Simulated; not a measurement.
# EPR parameters of Gd³⁺ in scheelite CaWO4, part 2 of 2

What g values does Gd³⁺ in scheelite CaWO4 have, along which axes, and how far do they hang on the level of theory? Measured values stand at the end.

PBE+U Gd 8 eV.

So far. Step 3 (Spin density and spin-orbit coupling): The cell carries 7.00 μB, S = 7/2. Gd (atom 1) has 8 O at 2.40 to 2.44 Å round it and 6.90 μB in its sphere.

**5. A poor choice and what it does**

Level of this step: DFT, PBE+U, plane-wave PAW, PAW set soft_2, collinear spin, scalar-relativistic.

One setting is now spoilt on purpose, to see whether the program objects and how far the results move.

input.yaml reads:

```yaml
crystal:
  lattice:
    - [0.0, 5.2429, 0.0]
    - [-5.2429, 0.0, 0.0]
    - [0.0, 0.0, 11.3737]
  atoms:
    - { symbol: Gd, position: [0.0, 0.0, 0.5], spin: 6.9 }
    - { symbol: W, position: [0.0, 0.0, 0.0] }
    - { symbol: W, position: [0.5, 0.5, 0.5] }
    - { symbol: W, position: [0.5, 0.0, 0.2508619954] }
    - { symbol: W, position: [0.0, 0.5, 0.7491380046] }
    - { symbol: Ca, position: [0.5, 0.5, 0.0] }
    - { symbol: Ca, position: [0.0, 0.5, 0.2439907303] }
    - { symbol: Ca, position: [0.5, 0.0, 0.7560092697] }
    - { symbol: O, position: [0.6518341072, 0.7568198669, 0.1661039694] }
    - { symbol: O, position: [0.1528571047, 0.256231925, 0.6601182364] }
    - { symbol: O, position: [0.7597292096, 0.843927807, 0.9129961003] }
    - { symbol: O, position: [0.2538684271, 0.3449126423, 0.4156369762] }
    - { symbol: O, position: [0.8471428953, 0.743768075, 0.6601182364] }
    - { symbol: O, position: [0.3481658928, 0.2431801331, 0.1661039694] }
    - { symbol: O, position: [0.7461315729, 0.6550873577, 0.4156369762] }
    - { symbol: O, position: [0.2402707904, 0.156072193, 0.9129961003] }
    - { symbol: O, position: [0.3449126423, 0.7461315729, 0.5843630238] }
    - { symbol: O, position: [0.843927807, 0.2402707904, 0.0870038997] }
    - { symbol: O, position: [0.2431801331, 0.6518341072, 0.8338960306] }
    - { symbol: O, position: [0.743768075, 0.1528571047, 0.3398817636] }
    - { symbol: O, position: [0.156072193, 0.7597292096, 0.0870038997] }
    - { symbol: O, position: [0.6550873577, 0.2538684271, 0.5843630238] }
    - { symbol: O, position: [0.256231925, 0.8471428953, 0.3398817636] }
    - { symbol: O, position: [0.7568198669, 0.3481658928, 0.8338960306] }
magnetization:
  spin_polarized: true
kpoints:
  mp_grid: { grid: [3, 3, 2] }
scf:
  lower_state_search: "off"
  occupations: { method: fermi_dirac, width: 0.01 }
hamiltonian:
  xc: pbe
  hubbard: [{ species: Gd, l: f, u_eff: 8 }]
output:
  efg:
    contact_densities: true
    quadrupole_moments_barn: { Gd: 1.35, Ca: -0.0408, O: -0.02558 }
  forces: true
  eigenstates:
    nscf_kmesh: { grid: [3, 3, 2] }
    top_band: c116
    magnetocrystalline_anisotropy:
      directions: [[1, 0, 0], [0, 1, 0], [0, 0, 1], [1, 1, 0], [1, 0, 1], [0, 1, 1]]
```

The run is started by

```
$ dft run input.yaml --threads 8 --pin off --max-ram 16384MiB --backend cpu --events-out ev --progress --plain --runs-dir out
```

Numbers of over 12 decimals in the logs are rounded to 6 here.

What it wrote:

```text
[...]
Crystal: 24 atoms, lattice volume = 312.640 Å³
Basis set: ecut = 420 eV, 6111 PW (Γ), exchange–correlation on 72×72×160 points (8 copies of the dense FFT grid, shifted against one another)
Bands: 128, of which v1, the nominal top of the filled ones, is band 100 counted from 1 (99 counted from 0)
Symmetry: 4 space group operations
[...]
k-points: 6 of 18
[...]
Starting moments: Σ|m| = 6.9 μB on 1 of 24 sites
[...]
SCF iter   1: F=—  HF=-65447.108556 eV  |F-HF|=—  |Δ(HF+E_count)|=         —  Δρ=2.76e-1 (↑1.07e-1 ↓2.76e-1)  dr2=7.94e2  dr2_m=2.49e1  M=0.557 μB ∫|m|=0.995 μB  β_m=0.30  ethr=3.10e-3  ⟨swp⟩=9.9  Hψ=7966  notcnv=0  defer=66
[...]
atom   4  W     -0.00000000     0.00000000     0.53000196
  atom   5  W     -0.00000000    -0.00000000    -0.53000196
  atom   6  Ca    -0.00000000    -0.00000000     0.00000000
  atom   7  Ca     0.00000000     0.00000000     0.39068415
  atom   8  Ca    -0.00000000    -0.00000000    -0.39068415
[...]
atom  21  O      0.22847417     0.12960770    -0.02162560
  atom  22  O      0.86872989     0.60566936     0.34531039
  atom  23  O      0.18281124    -0.27437651    -0.07107213
  atom  24  O      0.36668428    -0.55087383     0.34967843
  max |Σ_I F_I| component: 4.44e-16 eV/Å
[...]
atom   1  Gd V_zz =    -7.439091   η = 0.0000   by run symmetry: allowed   C_q = -242.8332 MHz
[...]
atom   4  W  V_zz =    -8.077491   η = 0.7481   by run symmetry: allowed
[...]
atom   5  W  V_zz =    -8.077491   η = 0.7481   by run symmetry: allowed
[...]
--- Band table (eV; the first three rows and the last of 12) ---
[...]
Occupation matrices written to <dir>
[key lines of the parts left out:]
SCF converged after 24 iterations
Magnetization: 8.0000 μB (104.0000 up, 96.0000 down)
Free energy (F): -65424.527113 eV
Fermi energy:    12.241923 eV
```

It took 80 s on 8 threads of Arm Neoverse V2, shared host; peak memory 3.6 GiB; 10 min of CPU time.

The run ends with a warning (anisotropy in doubt, filled band counts differ across k points, gradients without spin orbit), and it is unsound (the charge state isn't the measured one): the cell's moment is 8.00 μB where the sound run has 7.00, g averages 1.9742 against 2.0075 and A_iso on Gd (atom 1) is -23.9 MHz against -23.9. The fix: set the cell's charge to that of the centre.

**6. Comparison with measurements**

```csv
quantity,measured,calculated,run,agreement
mean of the principal g values,1.991 at 40 K [1],2.007,PBE+U Gd 8 eV,off by +0.016
"isotropic hyperfine coupling of 157Gd, magnitude",16.28 MHz [2],23.9 MHz,PBE+U Gd 8 eV,+47 %
```

[1] pulsed EPR (9.633 GHz); “Experimental protection of quantum coherence by using a phase-tunable   image drive” (2020; arxiv:2001.02417), quoting earlier work. [2] EPR; “Coherent spin dynamics in gadolinium-doped CaWO4 crystal” (2016; arxiv:1610.04737), quoting earlier work.

**7. Results**

```json
{
 "spin": "S = 7/2 on Gd (as for Gd³⁺ f⁷), 8 O at 2.40 to 2.44 Å",
 "g": "2.0075 (isotropic)",
 "A_iso on Gd, atom 1": "-23.9 MHz (¹⁵⁷Gd), unsettled: -93.6 to -3.4 over the runs",
 "A_iso on O, atom 10": "0.6 MHz (¹⁷O)",
 "A_iso on O, atom 12": "0.4 MHz (¹⁷O)",
 "A_iso on W, atom 3": "-0.2 MHz (¹⁸³W), unsettled: -0.2 to 0.1 over the runs"
}
```

Gd³⁺ in scheelite CaWO4 has S = 7/2 and g = 2.0075 (isotropic) (PBE+U Gd 8 eV); the run puts the contact coupling on Gd at -24 MHz. Against experiment the mean of the principal g values is off by +0.016. The isotropic hyperfine coupling of 157Gd, magnitude is 23.9 MHz against a measured 16.28 MHz (+47 %). The mean g shift is +0.005 at U = 6 eV and +0.005 at U = 8 eV. The changes tried in cell size, mesh and cutoff move g by 0.0001 at most. Over the levels the principal g values move by up to 0.0028. The hybrid run has a coarser mesh, so its couplings may mix the effects of exchange and sampling. Orbital moments are counted in the atomic spheres alone. For f ions these runs fail in part: the g shift comes out with the sign opposite to experiment, and the anisotropy energies are unsure. Contact couplings are scalar-relativistic, without spin-orbit terms, which matters on the heavy nuclei. One centre in a small periodic cell, at rest at 0 K, its charge balanced by a uniform background.

Not shown: 1 run that was refused and 1 run that ended in an error.

[Logs are printed without paths, hosts, clocks, repeated set-up lines and the standing remarks that a program may print on its own settings, such as how far it seeks lower states.]

[Hosts, paths, dates, database ids (printed as entryN), source tags and the programs' standing remarks are cut or masked in the printed files.]
